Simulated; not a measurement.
Consider EuF2, space group Fm-3m.

```
Eu F
1.0
     0.00000    2.89800    2.89800
     2.89800    0.00000    2.89800
     2.89800    2.89800    0.00000
Eu F
1 2
Direct
  0.00000 0.00000 0.00000
  0.25000 0.25000 0.25000
  0.75000 0.75000 0.75000
```

Computed with an electronic-structure code: PBEsol with U = 6 eV on Eu f; plane-wave spin-polarised DFT, collinear, default PAW files, self-consistent single point. Settings: cutoff 420 eV, 8×8×8 k-mesh, Fermi-Dirac occupations, smearing width 0.05 eV, search for lower states off, initial order ferro +, supercell matrix ([1, 0, 0], [0, 1, 0], [0, 0, 1]), start orbitals atoms, starting moments 7 0 0 μB. The run is spin-polarised. Functional: PBEsol with U = 6 eV on Eu f. The cell is a database entry; whether it is the phase that this substance takes at low temperature was not checked, so the results belong to this structure alone. The program's own search for lower states was off in the run that this rests on. The 4f shell is half filled, so it carries no orbital moment to first order.

The database entry behind the starting cell differs from later determinations by our own check (about 0.8 % short), so it need not match the best structure at ambient conditions.

**Question.** What does the calculation give for the site moment?

By Hund's rule a half-filled 4f shell holds seven parallel spins, so Eu carries about 7 μB. The site moments add up to 6.75 μB, near the cell's 7.00 μB; the rest lies between the atoms. Symmetry leaves 2 kinds of site among the 3 atoms, and equivalent atoms carry values of equal size. Of the site moment by atom, the largest in size is 6.76 μB, on Eu1.

Site moment by atom:

```tsv
atom	site moment (μB)
Eu1	6.76
F2	-0.01
F3	-0.01
```

Cost of the run (SCF, PBEsol+U, spin-polarised, EuF2, 3 atoms, k-mesh 8×8×8, cutoff 420 eV): 3.7 s of wall time on 2 threads of Arm Neoverse V2, shared host.

[Logs and program files are shortened in this print: banners, set-up blocks, solver, clock and traceback lines can be left out without a mark of their own.]

[Logs are printed without paths, hosts, clocks, repeated set-up lines and the standing remarks that a program may print on its own settings, such as how far it seeks lower states.]

[Hosts, paths, dates, database ids (printed as entryN), source tags and the programs' standing remarks are cut or masked in the printed files.]

[Where a cell is said to come from a database of computed structures, the database is the Materials Project.]
